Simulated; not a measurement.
## Angle-resolved view of the (111) face of CsCl-type NbRu (slab Nb5Ru6)

How far below the vacuum do the levels of the (111) face of CsCl-type NbRu (slab Nb5Ru6) lie, and where along the normal do they sit?

Calculated with an electronic-structure code; DFT, PBEsol, plane-wave PAW, default files, scalar-relativistic, in the first sound run; inputs show where later runs differ.

Report form: the programs' logs are mostly left out.

## 1. Set-up

Symmetry: Pm-3m, No. 221, cubic system. Conventional cell: a = 3.184 Å, b = 3.184 Å, c = 3.184 Å, α = 90.00°, β = 90.00°, γ = 90.00°. Nearest to Ru lie 8 Nb at 2.76 Å. Nearest to Nb lie 8 Ru at 2.76 Å. Farther neighbours are not listed.

## 2. The crystal that the slab is cut from

The crystal itself, as given and without relaxation, is the reference for what the surface changes.

Input file input.yaml:

```yaml
crystal:
  lattice:
    - [3.184, 0.0, 0.0]
    - [0.0, 3.184, 0.0]
    - [0.0, 0.0, 3.184]
  atoms:
    - { symbol: Ru, position: [0.5, 0.5, 0.5] }
    - { symbol: Nb, position: [0.0, 0.0, 0.0] }
kpoints:
  mp_grid: { grid: [8, 8, 8] }
scf:
  occupations: { method: fermi_dirac, width: 0.05 }
  n_extra_bands: 4
hamiltonian:
  xc: pbesol
  pseudopotentials: { kind: paw }
output:
  forces: true
  stress: true
```

Run with:

```bash
$ dft run input.yaml --threads 4 --pin off --max-ram 14336MiB --backend cpu --events-out ev --progress --plain --runs-dir out
```

Elapsed: 0.52 s, on 4 threads of Arm Neoverse V2, shared host; peak memory 0.3 GiB.

Numbers from this step:

| Item | Value |
| --- | --- |
| free energy | -10312.2072 eV |
| energy at zero smearing | -10312.1913 eV |
| smearing term TS | 0.03171 eV |
| Fermi energy | 20.37 eV |
| symmetry operations | 48 |
| pressure | -9.606 GPa |

At this lattice the functional leaves a pressure of -9.6 GPa, which narrows the bands against the functional's own equilibrium.

The run ends at a pressure of -9.61 GPa.

## 3. Relaxing the atoms

System of this step: Nb5Ru6. The cell holds 11 atoms: 6 Ru and 5 Nb. Its edges and angles: a = 4.503 Å, b = 4.503 Å, c = 23.191 Å, α = 90.0°, β = 90.0°, γ = 60.0°. It derives from NbRu. How the cell was made: not stoichiometric; both faces alike. Regions: L1, 1 atom (1 Ru); L2, 1 atom (1 Nb); L3, 1 atom (1 Ru); mid, 3 atoms (2 Ru and 1 Nb); rest, 5 atoms (3 Nb and 2 Ru). Vacuum lies along c.

The cut or typed positions aren't at rest, and spectra shift with geometry, so the relaxation comes first. 3 atoms are held to stand for the bulk.

Input file input.yaml:

```yaml
crystal:
  lattice:
    - [4.5028559826, 0.0, 0.0]
    - [2.2514279913, 3.8995876705, 0.0]
    - [0.0, 0.0, 23.1914162855]
  atoms:
    - { symbol: Ru, position: [0.333333333, 0.333333333, 0.698164187] }
    - { symbol: Nb, position: [0.666666667, 0.666666667, 0.658531349] }
    - { symbol: Ru, position: [0.0, 0.0, 0.618898512] }
    - { symbol: Nb, position: [0.333333333, 0.333333333, 0.579265675] }
    - { symbol: Ru, position: [0.666666667, 0.666666667, 0.539632837] }
    - { symbol: Nb, position: [0.0, 0.0, 0.5] }
    - { symbol: Ru, position: [0.333333333, 0.333333333, 0.460367163] }
    - { symbol: Nb, position: [0.666666667, 0.666666667, 0.420734325] }
    - { symbol: Ru, position: [0.0, 0.0, 0.381101488] }
    - { symbol: Nb, position: [0.333333333, 0.333333333, 0.341468651] }
    - { symbol: Ru, position: [0.666666667, 0.666666667, 0.301835813] }
kpoints:
  mp_grid: { grid: [12, 12, 1] }
scf:
  occupations: { method: fermi_dirac, width: 0.05 }
  n_extra_bands: 10
hamiltonian:
  xc: pbesol
  pseudopotentials: { kind: paw }
output:
  forces: true
  write_potential: true
  volumetric_format: []
relax:
  f_tol: 0.03
  max_steps: 45
  constraints: [{ sites: [4, 5, 6] }]
```

Elapsed: 80 s, on 4 threads; peak memory 1.4 GiB.

The steps of the relaxation:

```
step  energy less that of the first step (eV)  largest force component (eV/Å)
   1                                   0.0000                          3.1174
   2                                  -1.1148                          1.8925
   3                                  -1.5923                          0.5921
   4                                  -1.5931                          0.7034
   5                                  -1.6690                          0.1023
   6                                  -1.6699                          0.1140
   7                                  -1.6715                          0.0054
```

Forces are held to the 12 operations that the run works with; a distortion that breaks them can't arise in this run.

The atoms that moved most (Å):

| atom | dx | dy | dz | length |
| --- | --- | --- | --- | --- |
| Ru11 | 0.000 | 0.000 | 0.485 | 0.485 |
| Ru1 | 0.000 | 0.000 | -0.485 | 0.485 |
| Nb2 | 0.000 | 0.000 | -0.091 | 0.091 |
| Nb10 | 0.000 | 0.000 | 0.091 | 0.091 |
| Ru3 | 0.000 | 0.000 | -0.082 | 0.082 |
| Ru9 | 0.000 | 0.000 | 0.082 | 0.082 |
| Nb8 | 0.000 | 0.000 | 0.040 | 0.040 |
| Nb4 | 0.000 | 0.000 | -0.040 | 0.040 |

Final coordinates:

```cif
data_structure
_symmetry_space_group_name_H-M 'P 1'
_symmetry_Int_Tables_number 1
_cell_length_a 4.5029
_cell_length_b 4.5029
_cell_length_c 23.1914
_cell_angle_alpha 90.000
_cell_angle_beta 90.000
_cell_angle_gamma 60.000
_cell_volume 407.22
loop_
_atom_site_label
_atom_site_type_symbol
_atom_site_fract_x
_atom_site_fract_y
_atom_site_fract_z
_atom_site_occupancy
Ru1 Ru 0.33333 0.33333 0.67726 1
Nb2 Nb 0.66667 0.66667 0.65461 1
Ru3 Ru 0.00000 0.00000 0.61538 1
Nb4 Nb 0.33333 0.33333 0.57753 1
Ru5 Ru 0.66667 0.66667 0.53963 1
Nb6 Nb 0.00000 0.00000 0.50000 1
Ru7 Ru 0.33333 0.33333 0.46037 1
Nb8 Nb 0.66667 0.66667 0.42247 1
Ru9 Ru 0.00000 0.00000 0.38462 1
Nb10 Nb 0.33333 0.33333 0.34539 1
Ru11 Ru 0.66667 0.66667 0.32274 1
```

This step gave:

```yaml
free_energy: -57372.2510 eV
energy_at_zero_smearing: -57372.1998 eV
smearing_term_ts: 0.1025 eV
fermi_energy: 6.268 eV
symmetry_operations: 12
work_function_upper_face: 4.438 eV
work_function_lower_face: 4.438 eV
```

The relaxation ends 152 meV an atom lower, with a largest force component of 0.0054 eV/Å on the free atoms.

## 4. Layer-resolved bands, DOS and potential

The main run: bands along the zone's path, each state's share in the top and middle regions, the DOS and the planar potential.

Input file input.yaml:

```yaml
crystal:
  lattice:
    - [4.5028559826, 0.0, 0.0]
    - [2.2514279913, 3.8995876705, 0.0]
    - [0.0, 0.0, 23.1914162855]
  atoms:
    - { symbol: Ru, position: [0.3333333333, 0.3333333333, 0.6772561152] }
    - { symbol: Nb, position: [0.6666666667, 0.6666666667, 0.6546084662] }
    - { symbol: Ru, position: [0.0, 0.0, 0.6153817192] }
    - { symbol: Nb, position: [0.3333333333, 0.3333333333, 0.5775317579] }
    - { symbol: Ru, position: [0.6666666667, 0.6666666667, 0.539632837] }
    - { symbol: Nb, position: [0.0, 0.0, 0.5] }
    - { symbol: Ru, position: [0.3333333333, 0.3333333333, 0.460367163] }
    - { symbol: Nb, position: [0.6666666667, 0.6666666667, 0.4224682421] }
    - { symbol: Ru, position: [0.0, 0.0, 0.3846182808] }
    - { symbol: Nb, position: [0.3333333333, 0.3333333333, 0.3453915338] }
    - { symbol: Ru, position: [0.6666666667, 0.6666666667, 0.3227438848] }
kpoints:
  mp_grid: { grid: [12, 12, 1] }
scf:
  occupations: { method: fermi_dirac, width: 0.05 }
  n_extra_bands: 12
hamiltonian:
  xc: pbesol
  pseudopotentials: { kind: paw }
output:
  forces: true
  write_potential: true
  volumetric_format: []
  dos:
    projected: true
    de: 0.05
    e_range: [-30, 12]
    method: { smearing: { sigma: 0.15, scheme: gaussian } }
  eigenstates:
    kpoints:
      - [-0.33333333, 0.33333333, 0.0]
      - [-0.375, 0.3125, 0.0]
      - [-0.41666667, 0.29166667, 0.0]
      - [-0.45833333, 0.27083333, 0.0]
      - [0.5, 0.25, 0.0]
      - [0.45833333, 0.22916667, 0.0]
      # [... 30 more points ...]
      - [-0.375, 0.25, 0.0]
      - [-0.35416667, 0.29166667, 0.0]
    e_range: [-8.0, 4.0]
    unfold:
      supercell_matrix: [[1, 0, 0], [0, 1, 0], [0, 0, 1]]
      layers:
        axis: 3
        edges: [0.150266, 0.403543, 0.4192, 0.5808, 0.596456, 0.849733]
```

Run time: 39 s. Hardware: 4 threads; peak memory 1.6 GiB; 2.6 min of CPU time.

This step gave:

- zero of energy: Fermi level
- share of occupied states in no projected shell: 0.0111 of the occupied states in the window
- DOS at the Fermi level: 12.32 states/eV/cell

A(k,E), total over k along the path and E. Zero: Fermi level.

Ten even steps from '0' (0.0 eV⁻¹) to '9' (13.1 eV⁻¹), each cell a mean:
```
677765433334554346678887655666
655566677654334676554322355556
445565653345555434532223345554
545444444556775554445544323445
332222222211111222223334332233
332333333200000123332222222333
677654444565555544432222245676
111357765445654444456544443311
877654457886667876555566556578
765667766778887667888655666777
555554434445665434445677776554
778876666778887766766789898887
554455445566666665567777654555
233334554211001245545654444332
665577744444444443454335555566
555433333200000133332322223555
000011012233333222112212111000
000001100011111100010000000000
000000010000000001000000000000
000000001100000110000000000000
000000000001111000000000000000
000000000000000000000000000000
```
Columns: k along the path (Å⁻¹) from 0 to 2.20; rows upwards: E (eV) from -7.7 to 1.19.

A(k,E), top over k along the path and E. Zero: Fermi level.

Ten even steps from '_' (0.0 eV⁻¹) to '@' (4.4 eV⁻¹), each cell a mean:
```
****++++==------------======----====++********++++====++++**
==----==++++++++++==--::::::--==++++====::::::::::==------==
====++++++++==--::--------------::----::........::--++**++==
++==++========++++**##%%@@@@##**++++====++======--::--====++
==--::::::::::::::::::........::--::::::------====----::----
----::------------::__________..--==----::::::::::::::------
######**==------==++##******##**++====--::::::::::==++######
......--++**##**++==++**##**++========++++++========----....
**++++++==----==**####**++++**##****++++++++******++++==++**
======++****##********######**++**######%%**++++****++++++==
--==========----------========----------==++******++====----
****##**==========++====--==========++++==++**%%##########**
++======++++======--==--------==========++++======--======++
::::----::----==--....________..::--==--------::::----::::::
--------====------==============--::::----::::--------------
::::::::::::::......____________..::::::..............::::::
______________........................__..__________________
____________________............____________________________
____________________________________________________________
____________________________________________________________
____________________________________________________________
____________________________________________________________
```
Columns: k along the path (Å⁻¹) from 0 to 2.20; rows upwards: E (eV) from -7.7 to 1.19.

A(k,E), middle over k along the path and E. Zero: Fermi level.

Values in eV⁻¹, 12 rows by 16 columns, each cell a mean:
```
3.5 3.7 3.3 2.9 2.7 2.5 2.5 2.5 2.7 3.1 3.3 3.1 2.8 3.1 3.5 3.5
2.1 2.0 2.3 2.6 2.3 2.1 2.3 2.3 2.0 2.3 2.3 2.2 2.1 2.0 2.2 2.1
0.8 0.9 0.8 0.9 0.7 0.5 0.3 0.4 0.7 1.0 1.2 1.4 1.5 1.1 0.8 0.7
1.7 1.9 2.1 2.1 1.5 1.2 1.0 1.0 1.3 1.8 1.6 1.0 0.9 1.3 1.8 1.7
3.0 2.9 2.5 2.4 3.1 2.8 2.2 2.4 2.9 2.7 2.1 2.1 2.0 1.9 2.3 3.0
3.5 3.1 2.7 2.4 2.2 2.9 3.7 3.4 2.4 2.4 2.7 2.7 2.4 3.2 3.6 3.7
3.0 3.3 3.1 2.9 3.7 5.2 5.9 5.5 4.6 4.0 3.7 4.2 5.2 4.3 3.5 3.1
2.2 2.1 3.1 3.4 2.7 1.7 1.2 1.4 2.1 2.4 2.8 3.2 3.0 2.9 2.3 2.3
3.3 3.5 2.6 2.2 2.0 1.6 1.1 1.3 1.8 2.4 2.2 2.3 1.8 2.3 3.0 3.3
0.1 0.1 0.6 0.8 0.4 0.5 0.9 0.7 0.5 0.5 0.9 0.3 0.4 0.2 0.1 0.1
0.0 0.0 0.0 0.2 0.8 0.6 0.2 0.4 0.8 0.5 0.1 0.0 0.0 0.0 0.0 0.0
0.0 0.0 0.0 0.0 0.0 0.2 0.7 0.5 0.1 0.0 0.0 0.0 0.0 0.0 0.0 0.0
```
Columns: k along the path (Å⁻¹) from 0 to 2.20; rows upwards: E (eV) from -7.7 to 1.19.

Peaks of A(k,E) at the labelled points: for each region the eleven nearest the zero at most, each over 6 % of that point's highest, and the highest may be left out; weight and spread sum the levels within three half widths or 0.3 eV, so near peaks share levels. Peaks of the spectral function, the first 40 of 88 rows:

| point | weight on | E (eV) | A (1/eV) | weight near the peak | rms spread of levels (eV) |
| --- | --- | --- | --- | --- | --- |
| K | total | -1.5 | 13.97 | 4 | 0.107 |
| K | total | -1.28 | 12.46 | 6 | 0.146 |
| K | total | -1.14 | 14.55 | 4 | 0.073 |
| K | total | -0.5 | 13.24 | 2 | 0 |
| K | total | -0.16 | 13.65 | 4 | 0.099 |
| K | total | 0.04 | 11.27 | 4 | 0.099 |
| K | total | 0.42 | 13.57 | 4 | 0.12 |
| K | total | 0.66 | 12.8 | 6 | 0.188 |
| K | total | 0.88 | 14 | 6 | 0.178 |
| K | total | 1.1 | 13.99 | 5 | 0.171 |
| K | top | -1.5 | 5.209 | 1.436 | 0.105 |
| K | top | -1.3 | 4.28 | 2.134 | 0.147 |
| K | top | -1.14 | 5.039 | 1.381 | 0.075 |
| K | top | -0.5 | 5.102 | 0.778 | 0 |
| K | top | -0.14 | 4.296 | 1.422 | 0.1 |
| K | top | 0.06 | 4.393 | 1.422 | 0.1 |
| K | top | 0.42 | 3.285 | 0.85 | 0.117 |
| K | top | 0.66 | 2.559 | 1.446 | 0.198 |
| K | top | 0.88 | 4.096 | 1.58 | 0.169 |
| K | top | 1.1 | 4.255 | 1.516 | 0.171 |
| K | middle | -1.5 | 2.8 | 0.827 | 0.112 |
| K | middle | -1.26 | 3.114 | 1.341 | 0.144 |
| K | middle | -1.14 | 3.736 | 0.951 | 0.067 |
| K | middle | -0.5 | 2.324 | 0.337 | 0 |
| K | middle | -0.16 | 4.527 | 0.985 | 0.086 |
| K | middle | 0.02 | 2.144 | 0.985 | 0.086 |
| K | middle | 0.42 | 6.126 | 1.948 | 0.12 |
| K | middle | 0.66 | 6.36 | 2.687 | 0.181 |
| K | middle | 0.88 | 5.25 | 2.452 | 0.179 |
| K | middle | 1.1 | 4.822 | 1.773 | 0.172 |
| Γ | total | -2.12 | 8.238 | 3 | 0.081 |
| Γ | total | -1.66 | 31.59 | 6 | 0.104 |
| Γ | total | -1.38 | 7.572 | 6 | 0.104 |
| Γ | total | -0.28 | 25.19 | 4 | 0.007 |
| Γ | total | 0.04 | 7.574 | 3 | 0.138 |
| Γ | total | 0.32 | 14.2 | 4 | 0.148 |
| Γ | total | 0.42 | 9.522 | 3 | 0.049 |
| Γ | total | 0.86 | 13.18 | 2 | 0 |
| Γ | total | 1.18 | 14.34 | 4 | 0.072 |
| Γ | top | -2.12 | 2.127 | 0.853 | 0.077 |

The DOS has structure finer than the step of the table below, so its rows give means over 0.5 eV, whole bins alone (the curve runs from -8.93 to 0.975 eV). Peaks (eV: height): total -4.62: 14.9, -3.62: 23.6, -2.52: 21.9, -1.62: 15.4; Ru 4d -4.42: 7.72, -3.62: 14.6, -2.52: 14.8, -1.62: 10.6; Nb 4d -4.62: 5.18, -3.62: 7.52, -2.52: 5.26; Ru 5s -4.83: 1.39, -3.73: 0.814, -2.42: 0.999, 0.07: 1.09; Nb 5s -4.83: 1.31, -2.42: 0.509, -0.42: 1.27.

* holds the states left over by the projection beside any projected weight of its own, shared among the starred shells. Table of DOS by E, zero at the Fermi level; means over each step; values in states/eV/cell:

```csv
E (eV),total,Ru 4d,Nb 4d,Ru 5s,Nb 5s,Nb 5p*,Ru 5p*
-8.0,0,0,0,0,0,0,0
-7.5,0.00535,1.7e-5,2.1e-5,0.00220,0.00306,3.6e-5,2.2e-5
-7.0,0.361,0.00160,0.00205,0.149,0.204,0.00330,0.00191
-6.5,0.592,0.00673,0.00821,0.243,0.321,0.00878,0.00466
-6.0,0.963,0.0407,0.0447,0.382,0.468,0.0181,0.00933
-5.5,4.30,1.35,1.22,0.826,0.829,0.0474,0.0240
-5.0,10.7,4.69,3.57,1.20,1.14,0.0996,0.0540
-4.5,13.9,7.23,4.74,0.847,0.932,0.120,0.0801
-4.0,12.6,7.28,3.93,0.500,0.711,0.0980,0.0857
-3.5,20.5,12.8,6.55,0.544,0.399,0.151,0.132
-3.0,14.2,9.29,3.98,0.364,0.300,0.126,0.101
-2.5,19.8,13.3,4.82,0.858,0.449,0.238,0.175
-2.0,12.9,8.38,3.03,0.746,0.351,0.212,0.173
-1.5,13.5,9.52,2.56,0.599,0.385,0.206,0.178
-1.0,7.34,5.64,0.916,0.304,0.294,0.0948,0.0860
-0.5,8.71,4.76,2.43,0.406,0.849,0.123,0.147
0.0,12.0,5.55,4.84,0.808,0.367,0.190,0.223
0.5,13.9,5.53,7.15,0.530,0.251,0.197,0.246
```

This run's widths, added to any smearing of the DOS itself: Gaussian 0.45 eV, Lorentzian 0.1 eV plus 0.03 an eV of depth. The intensity by binding energy, zero at the Fermi level; values in % of the maximum within 13 eV:

```csv
binding energy (eV),21.2 eV,150 eV,1486.7 eV,8047.8 eV
-1.0,1.17,1.23,1.21,1.34
-0.5,3.07,3.17,2.99,3.37
0.0,31.1,31.7,28.9,32.9
0.5,42.5,45.5,43.5,52.7
1.0,38.7,43.4,46.9,49.2
1.5,63.9,70.0,73.2,74.9
2.0,70.5,75.6,76.8,80.5
2.5,92.6,97.5,99.6,99.5
3.0,82.7,84.6,85.5,81.0
3.5,99.6,99.7,99.4,94.6
4.0,72.5,73.2,71.7,77.0
4.5,65.4,66.3,63.0,78.0
5.0,47.9,49.7,45.8,70.3
5.5,19.9,22.2,19.7,41.3
6.0,4.77,6.77,5.62,19.7
6.5,2.02,3.38,2.73,11.9
7.0,1.21,2.03,1.65,7.05
7.5,0.822,1.03,0.922,2.31
8.0,0.611,0.686,0.640,1.14
8.5,0.477,0.522,0.493,0.787
```

Maxima picked by a test of local sharpness, so broad peaks and shoulders can be missing; peaks within 0.45 eV of a curve's cut are left out. Valence peaks, by row:

```csv
photon energy (eV),binding energy (eV),height (% of the maximum within 13 eV),main shell,its share (%)
21.2,4.45,65.77,Nb 4d,52.54
21.2,3.5,100,Ru 4d,52.6
21.2,2.5,93.01,Ru 4d,60.33
21.2,0.3,49.07,Nb 4d,50.18
150,4.45,66.55,Ru 4d,53.4
150,3.55,100,Ru 4d,60.21
150,2.5,97.96,Ru 4d,67.09
150,0.3,51.35,Ru 4d,55.67
1487,3.5,99.69,Ru 4d,78.51
1487,2.5,100,Ru 4d,82.62
1487,1.65,75.62,Ru 4d,84.54
1487,0.35,47.9,Ru 4d,75.11
8048,4.65,79.69,Ru 4d,43.4
8048,3.55,95.54,Ru 4d,65.88
8048,2.45,100,Ru 4d,66.15
8048,0.35,57.2,Ru 4d,50.58
```

From the Fermi level. The planar mean, electrostatic potential by z:

z (Å), planar mean, electrostatic potential (eV) and a bar from the least value:
```
      0.0        4.4 ##############################
      0.5        4.4 ##############################
      1.0        4.4 ##############################
      1.5        4.4 ##############################
      2.0        4.4 ##############################
      2.5        4.4 ##############################
      3.0        4.4 ##############################
      3.5        4.4 ##############################
      4.0        4.4 ##############################
      4.5        4.4 ##############################
      5.0        4.4 ##############################
      5.5        4.2 ##############################
      6.0        3.7 #############################
      6.5        1.8 ##########################
      7.0       -5.5 ################
      7.5      -15.2 ##
      8.0      -16.0 #
      8.5      -13.8 ####
      9.0      -13.8 ####
      9.5      -13.0 #####
     10.0      -12.6 ######
     10.5      -14.0 ####
     11.0      -13.5 #####
     11.5      -11.9 #######
     12.0      -12.9 ######
     12.5      -13.9 ####
     13.0      -13.4 #####
     13.5      -12.3 ######
     14.0      -13.9 ####
     14.5      -13.8 ####
     15.0      -14.6 ###
     15.5      -16.9 
     16.0       -9.6 ##########
     16.5       -0.1 ########################
     17.0        3.3 ############################
     17.5        4.1 ##############################
     18.0        4.3 ##############################
     18.5        4.4 ##############################
     19.0        4.4 ##############################
     19.5        4.4 ##############################
     20.0        4.4 ##############################
     20.5        4.4 ##############################
     21.0        4.4 ##############################
     21.5        4.4 ##############################
     22.0        4.4 ##############################
     22.5        4.4 ##############################
     23.0        4.4 ##############################
```

(Part 1 of 2 ends here.)

[Logs are printed without paths, hosts, clocks, repeated set-up lines and the standing remarks that a program may print on its own settings, such as how far it seeks lower states.]

[Hosts, paths, dates, database ids (printed as entryN), source tags and the programs' standing remarks are cut or masked in the printed files.]

[Maps of the electrostatic potential energy from the program leave out the sawtooth potential of an applied field or a dipole correction, so their vacuum need not be flat; work functions include it.]
